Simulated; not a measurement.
# BaMgF4 (Cmc2_1): the host for defect calculations, part 3 of 3

Aim: the runs on the perfect crystal BaMgF4 (Cmc2_1) that a defect calculation needs first.

Plane-wave PAW DFT, PBEsol; relaxation of the host's cell and atoms; PAW set soft_1 (the session's first sound run).

So far. Step 3 (Dielectric tensors of the host): The principal values of the electronic dielectric tensor are 2.29, 2.35 and 2.39. The principal values of the static dielectric tensor are 8.31, 8.75 and 18.73.

**5. Defect free supercell relaxed from displaced atoms**

This step: plane-wave PAW DFT, PBEsol; relaxation of the defect-free supercell from random displacements, a test of the host's stability; PAW set soft_1.

Input file pristine.rattled/input.yaml:

```yaml
crystal:
  lattice:
    - [8.1836179228, 0.0, 0.0]
    - [0.0, 0.0, -11.6449905825]
    - [-2.0459044807, 7.2857847719, 0.0]
  atoms:
    - { symbol: Ba, position: [0.1746147298, 0.4268576232, 0.6984589191] }
    - { symbol: Ba, position: [0.3253852703, 0.1768576233, 0.3015410809] }
    - { symbol: Mg, position: [0.0422152226, 0.4050885858, 0.1688608901] }
    - { symbol: Mg, position: [0.4577847774, 0.1550885858, 0.8311391099] }
    - { symbol: F, position: [0.289564379, 0.3981575864, 0.1582575162] }
    - { symbol: F, position: [0.210435621, 0.1481575864, 0.8417424838] }
    - { symbol: F, position: [0.0986234434, 0.309359217, 0.3944937736] }
    - { symbol: F, position: [0.4013765566, 0.059359217, 0.6055062264] }
    - { symbol: F, position: [0.4857548946, -0.0043320079, 0.9430195784] }
    - { symbol: F, position: [0.0142451054, 0.2456679921, 0.0569804216] }
    - { symbol: F, position: [0.4181805176, 0.2901289955, 0.6727220705] }
    - { symbol: F, position: [0.0818194824, 0.0401289955, 0.3272779295] }
    - { symbol: Ba, position: [0.1746147298, 0.9268576232, 0.6984589191] }
    - { symbol: Ba, position: [0.3253852703, 0.6768576232, 0.3015410809] }
    - { symbol: Mg, position: [0.0422152226, 0.9050885858, 0.1688608901] }
    - { symbol: Mg, position: [0.4577847774, 0.6550885857, 0.8311391099] }
    - { symbol: F, position: [0.289564379, 0.8981575864, 0.1582575162] }
    - { symbol: F, position: [0.210435621, 0.6481575864, 0.8417424838] }
    - { symbol: F, position: [0.0986234434, 0.809359217, 0.3944937736] }
    - { symbol: F, position: [0.4013765566, 0.559359217, 0.6055062264] }
    - { symbol: F, position: [0.4857548946, 0.4956679921, 0.9430195784] }
    - { symbol: F, position: [0.0142451054, 0.7456679921, 0.0569804216] }
    - { symbol: F, position: [0.4181805176, 0.7901289955, 0.6727220705] }
    - { symbol: F, position: [0.0818194824, 0.5401289955, 0.3272779295] }
    - { symbol: Ba, position: [0.6746147298, 0.4268576232, 0.6984589191] }
    - { symbol: Ba, position: [0.8253852702, 0.1768576233, 0.3015410809] }
    - { symbol: Mg, position: [0.5422152226, 0.4050885858, 0.1688608901] }
    - { symbol: Mg, position: [0.9577847774, 0.1550885858, 0.8311391099] }
    - { symbol: F, position: [0.789564379, 0.3981575864, 0.1582575162] }
    - { symbol: F, position: [0.710435621, 0.1481575864, 0.8417424838] }
    - { symbol: F, position: [0.5986234434, 0.309359217, 0.3944937736] }
    - { symbol: F, position: [0.9013765566, 0.059359217, 0.6055062264] }
    - { symbol: F, position: [0.9857548946, -0.0043320079, 0.9430195784] }
    - { symbol: F, position: [0.5142451054, 0.2456679921, 0.0569804216] }
    - { symbol: F, position: [0.9181805176, 0.2901289955, 0.6727220705] }
    - { symbol: F, position: [0.5818194824, 0.0401289955, 0.3272779295] }
    - { symbol: Ba, position: [0.6746147298, 0.9268576232, 0.6984589191] }
    - { symbol: Ba, position: [0.8253852702, 0.6768576232, 0.3015410809] }
    - { symbol: Mg, position: [0.5422152226, 0.9050885858, 0.1688608901] }
    - { symbol: Mg, position: [0.9577847774, 0.6550885857, 0.8311391099] }
    - { symbol: F, position: [0.789564379, 0.8981575864, 0.1582575162] }
    - { symbol: F, position: [0.710435621, 0.6481575864, 0.8417424838] }
    - { symbol: F, position: [0.5986234434, 0.809359217, 0.3944937736] }
    - { symbol: F, position: [0.9013765566, 0.559359217, 0.6055062264] }
    - { symbol: F, position: [0.9857548946, 0.4956679921, 0.9430195784] }
    - { symbol: F, position: [0.5142451054, 0.7456679921, 0.0569804216] }
    - { symbol: F, position: [0.9181805176, 0.7901289955, 0.6727220705] }
    - { symbol: F, position: [0.5818194824, 0.5401289955, 0.3272779295] }
basis:
  ecutwfc: 420
  xc_grid: 2
hamiltonian:
  xc: pbesol
  pseudopotentials: { kind: paw, paw: { folder: soft_1 }, xc_functional: pbe }
kpoints:
  mp_grid: { grid: [1, 1, 1] }
scf:
  occupations: { method: fermi_dirac, width: 0.01 }
  max_iter: 100
  lower_state_search: "off"
output:
  forces: true
relax:
  f_tol: 0.015
  max_steps: 120
  random_displacement: { amplitude: 0.06, seed: 932 }
checkpoint:
  write: "../pristine.rattled.run"
  compress: false
  write_wavefunctions: false
  write_every: 100000
```

Started as:

```console
$ dft run input.yaml --threads 8 --pin off --max-ram 17899MiB --backend cpu --events-out ev --progress --plain --runs-dir out
```

Numbers of over 12 decimals in the logs are rounded to 6 here.

What it wrote:

```text
[...]
Crystal: 48 atoms, lattice volume = 694.322 Å³
Basis set: ecut = 420 eV, 13585 PW (Γ), exchange–correlation on 120×160×108 points (8 copies of the dense FFT grid, shifted against one another)
Bands: 240, of which v1, the nominal top of the filled ones, is band 192 counted from 1 (191 counted from 0)
Symmetry: 1 space group operations
k-points: 1
[...]
SCF iter   1: F=—  HF=-87933.589219 eV  |F-HF|=—  |Δ(HF+E_count)|=         —  Δρ=1.33e-1  dr2=1.07e2  ethr=3.10e-3  ⟨swp⟩=7.0  Hψ=1185  notcnv=0  defer=34
[...]
SCF iter  10: F=-87901.059275 eV  HF=-87901.059275 eV  |F-HF|=7.96e-7  |Δ(HF+E_count)|=   6.06e-7  Δρ=1.05e-5  dr2=7.95e-7  ethr=1.46e-9  ⟨swp⟩=2.0  Hψ=784  notcnv=0
SCF 1 converged in 10 iterations: F = -87901.059275 eV  dr2 = 7.95e-7
[...]
relax step   1: F+E_penalty+E_count = -87901.05927540 eV  Δ(F+E_penalty+E_count) = +0.000e0 eV  max|allowed force component| = 7.553e-1 eV/Å  Δτ_max = 0.0000 Å  (10 SCF iters, dr2 threshold 5.63e-6 eV, accepted)
[...]
relax step   2: F+E_penalty+E_count = -87901.11441865 eV  Δ(F+E_penalty+E_count) = -5.514e-2 eV  max|allowed force component| = 1.084e0 eV/Å  Δτ_max = 0.1949 Å  (7 SCF iters, dr2 threshold 3.57e-5 eV, accepted)
relax step   3: F+E_penalty+E_count = -87901.59791677 eV  Δ(F+E_penalty+E_count) = -4.835e-1 eV  max|allowed force component| = 1.203e-1 eV/Å  Δτ_max = 0.1325 Å  (6 SCF iters, dr2 threshold 7.35e-5 eV, accepted)
relax step   4: F+E_penalty+E_count = -87901.61220275 eV  Δ(F+E_penalty+E_count) = -1.429e-2 eV  max|allowed force component| = 1.752e-2 eV/Å  Δτ_max = 0.0282 Å  (7 SCF iters, dr2 threshold 9.05e-7 eV, accepted)
SCF iter   1: F=—  HF=-87901.612982 eV  |F-HF|=—  |Δ(HF+E_count)|=         —  Δρ=4.32e-4  dr2=8.09e-4  ethr=4.43e-6  ⟨swp⟩=3.0  Hψ=391  notcnv=0  defer=42
[...]
SCF iter   5: F=-87901.612490 eV  HF=-87901.612490 eV  |F-HF|=6.97e-8  |Δ(HF+E_count)|=   2.05e-7  Δρ=3.62e-6  dr2=7.77e-8  ethr=2.60e-11  ⟨swp⟩=3.0  Hψ=929  notcnv=0
SCF 5 converged in 5 iterations: F = -87901.612490 eV  dr2 = 7.77e-8
relax step   5: F+E_penalty+E_count = -87901.61248963 eV  Δ(F+E_penalty+E_count) = -2.869e-4 eV  max|allowed force component| = 1.036e-2 eV/Å  Δτ_max = 0.0076 Å  (5 SCF iters, accepted)
SCF converged after 5 iterations
Free energy (F): -87901.612490 eV
[...]
Internal energy: -87901.612490 eV  (E = F + TS)
E sigma→0 (E₀):  -87901.612490 eV
Fermi energy:    6.857327 eV
[...]
--- Forces (eV/Å), atoms counted from 1 ---
  atom   1  Ba     0.00088953     0.00006679     0.00168498
  atom   2  Ba    -0.00270016     0.00008450     0.00169777
  atom   3  Mg    -0.00007080     0.00047375     0.00043118
  atom   4  Mg    -0.00119253    -0.00069364    -0.00054195
  atom   5  F      0.00059365     0.00071520     0.00044066
  atom   6  F     -0.00189540    -0.00070218     0.00049773
  atom   7  F      0.00641344     0.00043338     0.00052794
  atom   8  F     -0.01035658    -0.00096103     0.00093747
  atom   9  F      0.00000484    -0.00030456    -0.00076243
  atom  10  F     -0.00071349     0.00036067     0.00004166
  atom  11  F     -0.00155355    -0.00165859    -0.00036470
  atom  12  F      0.00022355     0.00135804    -0.00009236
  atom  13  Ba     0.00568660    -0.00025900     0.00044985
  atom  14  Ba    -0.00225510    -0.00028207     0.00156226
  atom  15  Mg     0.00046118     0.00065412     0.00076230
  atom  16  Mg    -0.00013660    -0.00137982     0.00105522
  atom  17  F      0.00180746     0.00010862     0.00024419
  atom  18  F     -0.00125434    -0.00081611     0.00073684
  atom  19  F      0.00437933     0.00060766     0.00018646
  atom  20  F     -0.00263292    -0.00067053    -0.00060158
  atom  21  F     -0.00000094     0.00015483    -0.00152345
  atom  22  F     -0.00003902     0.00077738    -0.00188840
  atom  23  F      0.00051087    -0.00046544    -0.00049844
  atom  24  F      0.00042162     0.00106198    -0.00108701
  atom  25  Ba     0.00155605    -0.00103836     0.00170343
  atom  26  Ba    -0.00197461     0.00116033     0.00143260
  atom  27  Mg    -0.00082858     0.00012882    -0.00145411
  atom  28  Mg     0.00136680    -0.00088398    -0.00086356
  atom  29  F      0.00015143    -0.00119993    -0.00091391
  atom  30  F     -0.00104777     0.00201006    -0.00078362
  atom  31  F      0.00449406    -0.00018322     0.00015427
  atom  32  F     -0.00633345    -0.00031824     0.00063418
  atom  33  F     -0.00077447     0.00020847    -0.00145138
  atom  34  F      0.00244305     0.00000126    -0.00193146
  atom  35  F     -0.00117442    -0.00004063    -0.00018586
  atom  36  F      0.00068877    -0.00006622    -0.00005154
  atom  37  Ba     0.00348192    -0.00196559     0.00172769
  atom  38  Ba    -0.00037219     0.00234659     0.00302423
  atom  39  Mg    -0.00236590    -0.00003189    -0.00005227
  atom  40  Mg     0.00165009    -0.00018082    -0.00000866
  atom  41  F      0.00229786    -0.00137259    -0.00093711
  atom  42  F     -0.00056097     0.00154379     0.00008977
  atom  43  F      0.00098266     0.00044240    -0.00058777
  atom  44  F     -0.00025291    -0.00086974    -0.00079780
  atom  45  F     -0.00162451    -0.00014766    -0.00172302
  atom  46  F      0.00052561     0.00027718    -0.00148786
  atom  47  F      0.00133215     0.00016898     0.00049437
  atom  48  F     -0.00025893     0.00118569     0.00033492
  max |Σ_I F_I| component: 2.62e-4 eV/Å
--- Relaxed structure (5 steps of the walk, 5 accepted, 0 SCFs on fresh bases) ---
  F+E_penalty+E_count = -87901.61248963 eV   max|allowed force component| = 1.036e-2 eV/Å
  atoms:
    - { symbol: Ba, position: [0.174450, 0.427493, 0.698427] }
    - { symbol: Ba, position: [0.325056, 0.177472, 0.300841] }
    - { symbol: Mg, position: [0.042135, 0.405487, 0.168569] }
    - { symbol: Mg, position: [0.457437, 0.155457, 0.830734] }
    - { symbol: F, position: [0.289347, 0.398427, 0.157510] }
    - { symbol: F, position: [0.210211, 0.148379, 0.841781] }
    - { symbol: F, position: [0.098827, 0.310169, 0.394635] }
    - { symbol: F, position: [0.400834, 0.060156, 0.604667] }
    - { symbol: F, position: [0.485413, -0.004127, 0.942426] }
    - { symbol: F, position: [0.014167, 0.245911, 0.056852] }
    - { symbol: F, position: [0.417967, 0.290369, 0.672404] }
    - { symbol: F, position: [0.081565, 0.040395, 0.326934] }
    - { symbol: Ba, position: [0.174431, 0.927435, 0.698494] }
    - { symbol: Ba, position: [0.325024, 0.677494, 0.300875] }
    - { symbol: Mg, position: [0.042103, 0.905490, 0.168588] }
    - { symbol: Mg, position: [0.457330, 0.655489, 0.830679] }
    - { symbol: F, position: [0.289353, 0.898441, 0.157600] }
    - { symbol: F, position: [0.210090, 0.648468, 0.841663] }
    - { symbol: F, position: [0.098813, 0.810167, 0.394632] }
    - { symbol: F, position: [0.400577, 0.560127, 0.604632] }
    - { symbol: F, position: [0.485351, 0.495868, 0.942358] }
    - { symbol: F, position: [0.014098, 0.745886, 0.056848] }
    - { symbol: F, position: [0.417876, 0.790343, 0.672190] }
    - { symbol: F, position: [0.081529, 0.540362, 0.326981] }
    - { symbol: Ba, position: [0.674540, 0.427407, 0.698714] }
    - { symbol: Ba, position: [0.824991, 0.177454, 0.300709] }
    - { symbol: Mg, position: [0.542084, 0.405468, 0.168594] }
    - { symbol: Mg, position: [0.957440, 0.155475, 0.830678] }
    - { symbol: F, position: [0.789314, 0.398384, 0.157357] }
    - { symbol: F, position: [0.710217, 0.148425, 0.841831] }
    - { symbol: F, position: [0.598958, 0.310210, 0.394722] }
    - { symbol: F, position: [0.900646, 0.060166, 0.604608] }
    - { symbol: F, position: [0.985444, -0.004131, 0.942364] }
    - { symbol: F, position: [0.514014, 0.245837, 0.056975] }
    - { symbol: F, position: [0.917985, 0.290370, 0.672304] }
    - { symbol: F, position: [0.581589, 0.040389, 0.327003] }
    - { symbol: Ba, position: [0.674514, 0.927429, 0.698659] }
    - { symbol: Ba, position: [0.824902, 0.677437, 0.300549] }
    - { symbol: Mg, position: [0.542140, 0.905496, 0.168655] }
    - { symbol: Mg, position: [0.957314, 0.655495, 0.830621] }
    - { symbol: F, position: [0.789309, 0.898409, 0.157427] }
    - { symbol: F, position: [0.710112, 0.648444, 0.841864] }
    - { symbol: F, position: [0.599078, 0.810154, 0.394679] }
    - { symbol: F, position: [0.900316, 0.560161, 0.604577] }
    - { symbol: F, position: [0.985487, 0.495903, 0.942370] }
    - { symbol: F, position: [0.513978, 0.745919, 0.056852] }
    - { symbol: F, position: [0.917873, 0.790401, 0.672308] }
    - { symbol: F, position: [0.581490, 0.540426, 0.326784] }
```

Elapsed: 8.7 s, on 8 threads of Arm Neoverse V2, shared host; peak memory 0.87 GiB; 59 s of CPU time.

The steps of the relaxation:

| step | energy less that of the first step (eV) | largest force component (eV/Å) |
| --- | --- | --- |
| 1 | 0.0000 | 0.7553 |
| 2 | -0.0551 | 1.0844 |
| 3 | -0.5386 | 0.1203 |
| 4 | -0.5529 | 0.0175 |
| 5 | -0.5532 | 0.0104 |

The relaxation ends 12 meV an atom lower than the displaced start, with a largest force component of 0.010 eV/Å.

**6. Host on a dense mesh**

This step: plane-wave PAW DFT, PBEsol; single point of the defect-free host, a test of the k-point sampling; PAW set soft_1.

System of this step: BaMgF4 (Cmc2_1). The structure is orthorhombic, space group Cmc2_1 (No. 36). The conventional cell has a = 4.092 Å, b = 14.572 Å, c = 5.822 Å, α = 90.00°, β = 90.00°, γ = 90.00°. Ba has 11 F at 2.60 to 3.41 Å nearest. Nearest to Mg lie 6 F at 1.95 to 2.05 Å. F has 2 Mg at 2.05 Å and 3 Ba at 2.78 to 3.41 Å nearest. Nearest to F lie 1 Mg at 1.99 Å and 3 Ba at 2.60 to 2.65 Å. Nearest to F lie 2 Mg at 1.95 to 2.03 Å and 2 Ba at 2.83 Å. Nearest to F lie 1 Mg at 1.95 Å and 3 Ba at 2.60 to 3.01 Å. Farther neighbours and most contacts between anions are not listed.

Input file dense/input.yaml:

```yaml
crystal:
  lattice:
    - [2.0459044807, -7.2857847719, 0.0]
    - [2.0459044807, 7.2857847719, 0.0]
    - [0.0, 0.0, 5.8224952912]
  atoms:
    - { symbol: Ba, position: [0.6507705405, 0.3492294595, 0.1462847535] }
    - { symbol: Ba, position: [0.3492294595, 0.6507705405, 0.6462847535] }
    - { symbol: Mg, position: [0.9155695549, 0.0844304451, 0.1898228285] }
    - { symbol: Mg, position: [0.0844304451, 0.9155695549, 0.6898228285] }
    - { symbol: F, position: [0.4208712419, 0.5791287581, 0.2036848271] }
    - { symbol: F, position: [0.5791287581, 0.4208712419, 0.7036848271] }
    - { symbol: F, position: [0.8027531132, 0.1972468868, 0.3812815661] }
    - { symbol: F, position: [0.1972468868, 0.8027531132, 0.8812815661] }
    - { symbol: F, position: [0.0284902108, 0.9715097892, 1.0086640158] }
    - { symbol: F, position: [0.9715097892, 0.0284902108, 0.5086640158] }
    - { symbol: F, position: [0.1636389648, 0.8363610352, 0.419742009] }
    - { symbol: F, position: [0.8363610352, 0.1636389648, 0.919742009] }
basis:
  ecutwfc: 420
  xc_grid: 2
hamiltonian:
  xc: pbesol
  pseudopotentials: { kind: paw, paw: { folder: soft_1 }, xc_functional: pbe }
kpoints:
  mp_grid: { grid: [7, 7, 5] }
scf:
  occupations: { method: fermi_dirac, width: 0.01 }
  max_iter: 100
  lower_state_search: "off"
checkpoint:
  write: "../dense.run"
  compress: false
  write_wavefunctions: false
  write_every: 100000
```

What it wrote:

```text
[...]
Crystal: 12 atoms, lattice volume = 173.580 Å³
Basis set: ecut = 420 eV, 3369 PW (Γ), exchange–correlation on 108×108×80 points (8 copies of the dense FFT grid, shifted against one another)
Bands: 60, of which v1, the nominal top of the filled ones, is band 48 counted from 1 (47 counted from 0)
Symmetry: 4 space group operations
[...]
k-points: 48 of 245 (time reversal used)
[...]
SCF iter   1: F=—  HF=-21983.638270 eV  |F-HF|=—  |Δ(HF+E_count)|=         —  Δρ=1.33e-1  dr2=2.67e1  ethr=3.10e-3  ⟨swp⟩=13.9  Hψ=18147  notcnv=0  defer=8
[...]
SCF iter  11: F=-21975.434093 eV  HF=-21975.434093 eV  |F-HF|=5.05e-9  |Δ(HF+E_count)|=   3.07e-7  Δρ=4.75e-6  dr2=3.95e-8  ethr=1.04e-10  ⟨swp⟩=2.7  Hψ=5624  notcnv=0
SCF 1 converged in 11 iterations: F = -21975.434093 eV  dr2 = 3.95e-8
[...]
SCF converged after 11 iterations
Free energy (F): -21975.434093 eV
[...]
Internal energy: -21975.434093 eV  (E = F + TS)
E sigma→0 (E₀):  -21975.434093 eV
Fermi energy:    6.865061 eV
[...]
```

Wall time 7 s (8 threads); peak memory 0.88 GiB; 53 s of CPU time.

**7. Defect free supercell at the zone centre**

The supercell is run at the zone centre, to see how far that sampling misses the dense mesh.

System of this step: BaMgF4 (Cmc2_1). The cell holds 48 atoms: 8 Ba, 8 Mg and 32 F. Its edges and angles: a = 8.184 Å, b = 11.645 Å, c = 7.568 Å, α = 90.0°, β = 105.7°, γ = 90.0°.

pristine.sampling_gamma/input.yaml, as its differences from pristine.rattled/input.yaml of step 5:

```diff
@@ -66,10 +66,4 @@
   lower_state_search: "off"
-output:
-  forces: true
-relax:
-  f_tol: 0.015
-  max_steps: 120
-  random_displacement: { amplitude: 0.06, seed: 932 }
 checkpoint:
-  write: "../pristine.rattled.run"
+  write: "../pristine.sampling_gamma.run"
   compress: false
```

What it wrote:

```text
[...]
Crystal: 48 atoms, lattice volume = 694.322 Å³
Basis set: ecut = 420 eV, 13585 PW (Γ), exchange–correlation on 120×160×108 points (8 copies of the dense FFT grid, shifted against one another)
Bands: 240, of which v1, the nominal top of the filled ones, is band 192 counted from 1 (191 counted from 0)
Symmetry: 8 space group operations
[...]
k-points: 1
[...]
SCF iter   1: F=—  HF=-87934.266049 eV  |F-HF|=—  |Δ(HF+E_count)|=         —  Δρ=1.33e-1  dr2=1.08e2  ethr=3.10e-3  ⟨swp⟩=7.0  Hψ=1114  notcnv=0  defer=33
[...]
SCF iter  12: F=-87901.611054 eV  HF=-87901.611054 eV  |F-HF|=3.62e-8  |Δ(HF+E_count)|=   6.03e-8  Δρ=3.42e-6  dr2=4.70e-8  ethr=2.60e-11  ⟨swp⟩=3.0  Hψ=544  notcnv=0
SCF 1 converged in 12 iterations: F = -87901.611054 eV  dr2 = 4.70e-8
[...]
SCF converged after 12 iterations
Free energy (F): -87901.611054 eV
[...]
Internal energy: -87901.611054 eV  (E = F + TS)
E sigma→0 (E₀):  -87901.611054 eV
Fermi energy:    6.858782 eV
[...]
```

Wall time 2.6 s (8 threads); peak memory 0.85 GiB.

**8. Results**

```
primitive cell vectors, lengths                                      : 7.568, 7.568, 5.822 Å
electronic dielectric constant                                       : principal values (2.29, 2.35, 2.39)
static dielectric constant                                           : principal values (8.31, 8.75, 18.73)
gap on the k-mesh of the response run (PBEsol)                       : 6.99 eV
supercell relaxed in its symmetry less the displaced and relaxed one : 0.000 eV
energy an atom at the zone centre alone less that on the dense mesh  : 0.003 eV
```

In words: Step 5: The energy fell by 0.553 eV from the randomly displaced start; against the sites as typed, F44 ends farthest off, by 0.01 Å, once the mean shift is taken out. The displaced cell ends within 0.01 eV of the symmetric one relaxed in its symmetry, so no lower structure shows in this supercell. The k-mesh can miss the band edges, so this gap is an upper bound at this level. All at zero temperature.

[Logs are printed without paths, hosts, clocks, repeated set-up lines and the standing remarks that a program may print on its own settings, such as how far it seeks lower states.]

[Hosts, paths, dates, database ids (printed as entryN), source tags and the programs' standing remarks are cut or masked in the printed files.]

[Runs of the host that timed out are not shown.]

[For some hosts the program warned that the k-mesh of the response run may be too coarse for force constants and the static dielectric constant; such warnings are not always shown.]
